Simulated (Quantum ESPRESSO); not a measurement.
# Bands by layer and vacuum level of bilayer T-SnSe2, part 4 of 8

How far below the vacuum do the levels of bilayer T-SnSe2 lie, and where along the normal do they sit?

Quantum ESPRESSO 7.5; DFT, PBEsol, plane waves, ultrasoft GBRV pseudopotentials, scalar-relativistic (the session's first sound run).

So far, gap on the k-mesh (eV): step 2 (the crystal that the slab is cut from: self-consistent run) 0.636.

### 5. Relaxing the atoms

System of this step: SnSe2. The cell holds 6 atoms: 4 Se and 2 Sn. Its edges and angles: a = 3.811 Å, b = 3.811 Å, c = 24.192 Å, α = 90.0°, β = 90.0°, γ = 120.0°. It derives from SnSe2. How the cell was made: sheets cut from a layered crystal; 2 sheets. Regions: L1, 1 atom (1 Se); L2, 1 atom (1 Sn); L3, 1 atom (1 Se); rest, 3 atoms (2 Se and 1 Sn). Vacuum lies along c.

The cut or typed positions aren't at rest, and spectra shift with geometry, so the relaxation comes first. A dispersion term is on, which sets the spacing of the sheets.

File relax.in:

```
&control
  calculation = 'relax'
  prefix = 'pes'
  outdir = './tmp'
  pseudo_dir = './pp'
  tprnfor = .true.
  nstep = 45
  forc_conv_thr = 0.00117
/
&system
  ibrav = 0
  nat = 6
  ntyp = 2
  ecutwfc = 40.0
  ecutrho = 200.0
  occupations = 'smearing'
  nbnd = 34
  smearing = 'fd'
  degauss = 0.00147
  vdw_corr = 'dft-d3'
  dftd3_version = 4
/
&electrons
  conv_thr = 3.6e-08
  mixing_beta = 0.3
  electron_maxstep = 120
  mixing_mode = 'local-TF'
/
&ions
/
ATOMIC_SPECIES
Se 78.9710 se_pbesol_v1.uspp.F.UPF
Sn 118.7100 sn_pbesol_v1.4.uspp.F.UPF
CELL_PARAMETERS angstrom
 3.811000000 0.000000000 0.000000000
 -1.905500000 3.300422814 0.000000000
 0.000000000 0.000000000 24.191728000
ATOMIC_POSITIONS crystal
Se 0.333333333 0.666666667 0.689976673
Sn 0.000000000 0.000000000 0.626820209
Se 0.666666667 0.333333333 0.563663745
Se 0.333333333 0.666666667 0.436336255
Sn 0.000000000 0.000000000 0.373179791
Se 0.666666667 0.333333333 0.310023327
K_POINTS automatic
6 6 1 0 0 0
```

Command:

```console
OMP_NUM_THREADS=1 mpirun -n 4 pw.x -nk 4 -in relax.in > relax.out
```

The log of the run:

```text
[banner, memory and clock lines left out]
Program PWSCF v.7.5 starts

          URL

     Message from routine setup:
     using ibrav=0 with symmetry is DISCOURAGED, use correct ibrav instead

     G-vector sticks info

     bravais-lattice index     =            0
     lattice parameter (alat)  =       7.2017  a.u.
     unit-cell volume          =    2053.3927 (a.u.)^3
     number of atoms/cell      =            6
     number of atomic types    =            2
     number of electrons       =        52.00
     number of Kohn-Sham states=           34
     kinetic-energy cutoff     =      40.0000  Ry
     charge density cutoff     =     200.0000  Ry
     scf convergence threshold =      3.6E-08
     mixing beta               =       0.3000
     number of iterations used =            8  local-TF  mixing
     energy convergence thresh.=      1.0E-04
     force convergence thresh. =      1.2E-03
     Exchange-correlation= SLA  PW   PSX  PSC
                           (   1   4  10   8   0   0   0)
     nstep                     =           45

     celldm(1)=   7.201746  celldm(2)=   0.000000  celldm(3)=   0.000000
     celldm(4)=   0.000000  celldm(5)=   0.000000  celldm(6)=   0.000000

     crystal axes: (cart. coord. in units of alat)
               a(1) = (   1.000000   0.000000   0.000000 )
               a(2) = (  -0.500000   0.866025   0.000000 )
               a(3) = (   0.000000   0.000000   6.347869 )

     reciprocal axes: (cart. coord. in units 2 pi/alat)
               b(1) = (  1.000000  0.577350 -0.000000 )
               b(2) = (  0.000000  1.154701  0.000000 )
               b(3) = (  0.000000 -0.000000  0.157533 )

     PseudoPot. # 1 for Se read from file:
     ./pp/se_pbesol_v1.uspp.F.UPF
     Pseudo is Ultrasoft + core correction, Zval =  6.0
     Generated by new atomic code, or converted to UPF format
     Using radial grid of  877 points,  6 beta functions with:
                l(1) =   0
                l(2) =   0
                l(3) =   1
                l(4) =   1
                l(5) =   2
                l(6) =   2
     Q(r) pseudized with  8 coefficients,  rinner =    1.300   1.300   1.300
                                                       1.300   1.300

     PseudoPot. # 2 for Sn read from file:
     ./pp/sn_pbesol_v1.4.uspp.F.UPF
     Pseudo is Ultrasoft + core correction, Zval = 14.0
     Generated by new atomic code, or converted to UPF format
     Using radial grid of  891 points,  6 beta functions with:
                l(1) =   0
                l(2) =   0
                l(3) =   1
                l(4) =   1
                l(5) =   2
                l(6) =   2
     Q(r) pseudized with  8 coefficients,  rinner =    1.350   1.350   1.350
                                                       1.350   1.350

     atomic species   valence    mass     pseudopotential
     Se                6.00    78.97100     Se( 1.00)
     Sn               14.00   118.71000     Sn( 1.00)

     12 Sym. Ops., with inversion, found

   Cartesian axes

     site n.     atom                  positions (alat units)
         1        Se     tau(   1) = (  -0.0000000   0.5773503   4.3798814  )
         2        Sn     tau(   2) = (   0.0000000   0.0000000   3.9789724  )
         3        Se     tau(   3) = (   0.5000000   0.2886751   3.5780635  )
         4        Se     tau(   4) = (  -0.0000000   0.5773503   2.7698053  )
         5        Sn     tau(   5) = (   0.0000000   0.0000000   2.3688964  )
         6        Se     tau(   6) = (   0.5000000   0.2886751   1.9679874  )

     DFT-D3 Dispersion Correction (3-body terms):
       Reference C6 values for interpolation:

         atom   Coordination number   C6
         Se         0.000           427.35
         Se         0.990           427.57
         Se         1.981           421.05
         Sn         0.000          1255.14
         Sn         0.951          1084.09
         Sn         1.950          1010.83
         Sn         2.926           818.29
         Sn         3.912           672.20

       Values used:

         atom   Coordination number  R0_AB[au]  C6      C8
         Se         3.087            3.332    421.05  29958.36
         Sn         6.496            3.957    672.20  84369.06
         Se         3.177            3.332    421.05  29958.36
         Se         3.177            3.332    421.05  29958.36
         Sn         6.496            3.957    672.20  84369.06
         Se         3.087            3.332    421.05  29958.36

         Molecular C6 ( Ry / a.u.^6 ) =     17927.66

     number of k points=     7  Fermi-Dirac smearing, width (Ry)=  0.0015
                       cart. coord. in units 2pi/alat
        k(    1) = (   0.0000000   0.0000000   0.0000000), wk =   0.0555556
        k(    2) = (   0.0000000   0.1924501   0.0000000), wk =   0.3333333
        k(    3) = (   0.0000000   0.3849002   0.0000000), wk =   0.3333333
        k(    4) = (   0.0000000  -0.5773503   0.0000000), wk =   0.1666667
        k(    5) = (   0.1666667   0.2886751   0.0000000), wk =   0.3333333
        k(    6) = (   0.1666667   0.4811252   0.0000000), wk =   0.6666667
        k(    7) = (   0.3333333   0.5773503   0.0000000), wk =   0.1111111

     Dense  grid:    97945 G-vectors     FFT dimensions: (  36,  36, 216)

     Smooth grid:    70307 G-vectors     FFT dimensions: (  30,  30, 192)

     Initial potential from superposition of free atoms

     starting charge      49.9997, renormalised to      52.0000

     negative rho (up, down):  2.539E-04 0.000E+00
     Starting wfcs are   34 randomized atomic wfcs

     per-process dynamical memory:    91.1 Mb

     Self-consistent Calculation

     iteration #  1     ecut=    40.00 Ry     beta= 0.30
     Davidson diagonalization with overlap
     ethr =  1.00E-02,  avg # of iterations =  3.0

     negative rho (up, down):  1.819E-04 0.000E+00

     total energy              =    -491.50691934 Ry
     estimated scf accuracy    <       0.94541684 Ry

     iteration #  2     ecut=    40.00 Ry     beta= 0.30
     Davidson diagonalization with overlap
     ethr =  1.82E-03,  avg # of iterations =  1.6

     negative rho (up, down):  3.875E-04 0.000E+00

     total energy              =    -491.12924764 Ry
     estimated scf accuracy    <       0.63212587 Ry

     iteration #  3     ecut=    40.00 Ry     beta= 0.30
     Davidson diagonalization with overlap
     ethr =  1.22E-03,  avg # of iterations =  2.1

     negative rho (up, down):  2.621E-04 0.000E+00

     total energy              =    -491.28824861 Ry
     estimated scf accuracy    <       0.01748881 Ry

[...]
k = 0.3333 0.5774 0.0000 (  8817 PWs)   bands (ev):

[...]
6.6066   7.2314

     the Fermi energy is     0.6896 ev

!    total energy              =    -491.29111485 Ry
[...]
smearing contrib. (-TS)   =      -0.00000000 Ry
     internal energy E=F+TS    =    -491.29111485 Ry

     The total energy is F=E-TS. E is the sum of the following terms:
     one-electron contribution =   -1810.42126141 Ry
     hartree contribution      =     923.45767994 Ry
     xc contribution           =    -202.83487795 Ry
     ewald contribution        =     598.62071498 Ry
     DFT-D3 Dispersion         =      -0.11337041 Ry

     convergence has been achieved in  13 iterations

[...]
Forces acting on atoms (cartesian axes, Ry/au):

[...]
atom    5 type  2   force =     0.00000000    0.00000000    0.00174469
     atom    6 type  1   force =     0.00000000    0.00000000    0.00388320

     Total force =     0.006032     Total SCF correction =     0.000184
     Energy error            =      2.4E-04 Ry
     Gradient error          =      3.9E-03 Ry/Bohr

     number of scf cycles    =  11
     number of bfgs steps    =  10

     energy             old  =    -491.2908769337 Ry
     energy             new  =    -491.2911148524 Ry

     CASE: energy            _new < energy            _old

     new trust radius        =       0.0356650856 bohr
     new conv_thr            =       0.0000000009 Ry

ATOMIC_POSITIONS (crystal)
[...]
Sn               0.0000000000        0.0000000000        0.3755062098
Se               0.6666666670        0.3333333330        0.3098753613

     XML data file
     NEW-OLD atomic charge density approx. for the potential

[...]
per-process dynamical memory:    96.2 Mb

     Self-consistent Calculation

[...]
total energy              =    -491.29146547 Ry
[...]
End of self-consistent calculation

          k = 0.0000 0.0000 0.0000 (  8811 PWs)   bands (ev):

[...]
4.9949   4.9949

          k = 0.0000 0.1925 0.0000 (  8795 PWs)   bands (ev):

[...]
5.4618   5.5689

          k = 0.0000 0.3849 0.0000 (  8762 PWs)   bands (ev):

[...]
6.0294   6.2112

          k = 0.0000-0.5774 0.0000 (  8780 PWs)   bands (ev):

[...]
5.7849   5.9737

          k = 0.1667 0.2887 0.0000 (  8757 PWs)   bands (ev):

[...]
6.0235   6.2764

          k = 0.1667 0.4811 0.0000 (  8767 PWs)   bands (ev):

   -20.7895 -20.7894 -20.7400 -20.7400 -20.7172 -20.7172 -20.6913 -20.6913
   -20.6784 -20.6783 -11.8811 -11.7892 -11.3320 -11.2531  -6.6776  -6.6279
    -4.0426  -3.7095  -2.9964  -2.7093  -2.3384  -2.0689  -1.0634  -0.6657
    -0.2740  -0.1029   1.8851   2.0845   4.9075   5.3030   5.5581   5.8236
     6.0512   6.4210

          k = 0.3333 0.5774 0.0000 (  8817 PWs)   bands (ev):

   -20.7666 -20.7666 -20.7664 -20.7664 -20.7011 -20.7011 -20.7011 -20.7011
   -20.6812 -20.6812 -11.4012 -11.4012 -11.3579 -11.3579  -6.9175  -6.8661
    -3.6553  -3.6553  -3.2789  -3.2789  -3.2126  -2.9318  -0.9884  -0.9884
    -0.2148  -0.2148   1.7110   2.4516   5.1162   5.1162   6.1349   6.1349
     6.5996   7.2390

     the Fermi energy is     0.6934 ev

!    total energy              =    -491.29146547 Ry
     estimated scf accuracy    <          5.1E-10 Ry
     smearing contrib. (-TS)   =      -0.00000000 Ry
     internal energy E=F+TS    =    -491.29146547 Ry

     The total energy is F=E-TS. E is the sum of the following terms:
     one-electron contribution =   -1823.12054317 Ry
     hartree contribution      =     929.80890049 Ry
     xc contribution           =    -202.83625011 Ry
     ewald contribution        =     604.97019077 Ry
     DFT-D3 Dispersion         =      -0.11376344 Ry

     convergence has been achieved in  13 iterations

[...]
Forces acting on atoms (cartesian axes, Ry/au):

     atom    1 type  1   force =     0.00000000    0.00000000   -0.00411991
     atom    2 type  2   force =     0.00000000    0.00000000   -0.00172171
     atom    3 type  1   force =     0.00000000    0.00000000    0.00075842
     atom    4 type  1   force =    -0.00000000    0.00000000   -0.00075842
     atom    5 type  2   force =     0.00000000    0.00000000    0.00172171
     atom    6 type  1   force =     0.00000000    0.00000000    0.00411991

     Total force =     0.006405     Total SCF correction =     0.000109
     Energy error            =      3.5E-04 Ry
     Gradient error          =      4.1E-03 Ry/Bohr

     number of scf cycles    =  12
     number of bfgs steps    =  11

     energy             old  =    -491.2911148524 Ry
     energy             new  =    -491.2914654702 Ry

     CASE: energy            _new < energy            _old

     new trust radius        =       0.0534976285 bohr
     new conv_thr            =       0.0000000013 Ry

ATOMIC_POSITIONS (crystal)
Se               0.3333333330        0.6666666670        0.6890067973
Sn              -0.0000000000       -0.0000000000        0.6233569836
Se               0.6666666670        0.3333333330        0.5575157193
Se               0.3333333330        0.6666666670        0.4424842807
Sn               0.0000000000        0.0000000000        0.3766430164
Se               0.6666666670        0.3333333330        0.3109932027

     XML data file
     NEW-OLD atomic charge density approx. for the potential

[...]
per-process dynamical memory:    96.2 Mb

     Self-consistent Calculation

     iteration #  1     ecut=    40.00 Ry     beta= 0.30
     Davidson diagonalization with overlap
     ethr =  1.00E-06,  avg # of iterations = 10.6

     negative rho (up, down):  2.585E-04 0.000E+00

     total energy              =    -491.29292806 Ry
     estimated scf accuracy    <       0.01705298 Ry

     iteration #  2     ecut=    40.00 Ry     beta= 0.30
     Davidson diagonalization with overlap
     ethr =  3.28E-05,  avg # of iterations =  1.0

     negative rho (up, down):  7.355E-05 0.000E+00

     total energy              =    -491.29122417 Ry
     estimated scf accuracy    <       0.01056610 Ry

     iteration #  3     ecut=    40.00 Ry     beta= 0.30
     Davidson diagonalization with overlap
     ethr =  2.03E-05,  avg # of iterations =  1.6

     negative rho (up, down):  2.278E-05 0.000E+00

     total energy              =    -491.29188237 Ry
     estimated scf accuracy    <       0.00045268 Ry

     iteration #  4     ecut=    40.00 Ry     beta= 0.30
     Davidson diagonalization with overlap
     ethr =  8.71E-07,  avg # of iterations =  3.9

     negative rho (up, down):  1.519E-05 0.000E+00

     total energy              =    -491.29192453 Ry
     estimated scf accuracy    <       0.00007615 Ry

     iteration #  5     ecut=    40.00 Ry     beta= 0.30
     Davidson diagonalization with overlap
     ethr =  1.46E-07,  avg # of iterations =  3.6

     negative rho (up, down):  1.831E-05 0.000E+00

     total energy              =    -491.29193755 Ry
     estimated scf accuracy    <       0.00003390 Ry

     iteration #  6     ecut=    40.00 Ry     beta= 0.30
     Davidson diagonalization with overlap
     ethr =  6.52E-08,  avg # of iterations =  4.3

     negative rho (up, down):  2.307E-05 0.000E+00

     total energy              =    -491.29194002 Ry
     estimated scf accuracy    <       0.00001841 Ry

     iteration #  7     ecut=    40.00 Ry     beta= 0.30
     Davidson diagonalization with overlap
     ethr =  3.54E-08,  avg # of iterations =  2.6

     negative rho (up, down):  1.899E-04 0.000E+00

     total energy              =    -491.29195487 Ry
     estimated scf accuracy    <       0.00000785 Ry

     iteration #  8     ecut=    40.00 Ry     beta= 0.30
     Davidson diagonalization with overlap
     ethr =  1.51E-08,  avg # of iterations =  5.1

     negative rho (up, down):  2.646E-04 0.000E+00
```

Elapsed: 4.4 min, on 4 MPI ranks of Intel Xeon 6975P-C (Granite Rapids), shared host.

Relaxation path:

```
step  energy less that of the first step (eV)  largest force (eV/Å)
   1                                   0.0000                0.6326
   2                                  -0.0242                0.5064
   3                                  -0.0439                0.3732
   4                                  -0.0614                0.1841
   5                                  -0.0659                0.0604
   6                                  -0.0663                0.0693
   7                                  -0.0668                0.0752
   8                                  -0.0677                0.0807
   9                                  -0.0691                0.0871
  10                                  -0.0712                0.0933
  11                                  -0.0744                0.0998
  12                                  -0.0792                0.1059
  13                                  -0.0859                0.1117
  14                                  -0.0946                0.1143
  15                                  -0.1029                0.1074
  16                                  -0.1049                0.0832
  17                                  -0.1056                0.0611
  18                                  -0.1063                0.0108
```

The atoms that moved most (Å):

```
atom     dx     dy      dz  length
 Se3  0.000  0.000  -0.282   0.282
 Se4  0.000  0.000   0.282   0.282
 Sn5  0.000  0.000   0.226   0.226
 Sn2  0.000  0.000  -0.226   0.226
 Se6  0.000  0.000   0.178   0.178
 Se1  0.000  0.000  -0.178   0.178
```

The relaxed structure:

```cif
data_structure
_symmetry_space_group_name_H-M 'P 1'
_symmetry_Int_Tables_number 1
_cell_length_a 3.8110
_cell_length_b 3.8110
_cell_length_c 24.1917
_cell_angle_alpha 90.000
_cell_angle_beta 90.000
_cell_angle_gamma 120.000
_cell_volume 304.28
loop_
_atom_site_label
_atom_site_type_symbol
_atom_site_fract_x
_atom_site_fract_y
_atom_site_fract_z
_atom_site_occupancy
Se1 Se 0.33333 0.66667 0.68263 1
Sn2 Sn 0.00000 0.00000 0.61746 1
Se3 Se 0.66667 0.33333 0.55202 1
Se4 Se 0.33333 0.66667 0.44798 1
Sn5 Sn 0.00000 0.00000 0.38254 1
Se6 Se 0.66667 0.33333 0.31737 1
```

This step gave:

```
free energy       : -6684.3880 eV
Fermi energy      : 0.7580 eV
gap on the k-mesh : 0.6459 eV
```

The relaxation ends 18 meV an atom lower, with a largest force of 0.011 eV/Å.

[end of part 4 of 8]

[Logs are printed without paths, hosts, clocks, repeated set-up lines and the standing remarks that a program may print on its own settings, such as how far it seeks lower states.]

[Hosts, paths, dates, database ids (printed as entryN), source tags and the programs' standing remarks are cut or masked in the printed files.]

[Maps of the electrostatic potential energy from the unnamed code leave out the sawtooth potential of an applied field or a dipole correction, so their vacuum need not be flat; work functions include it.]
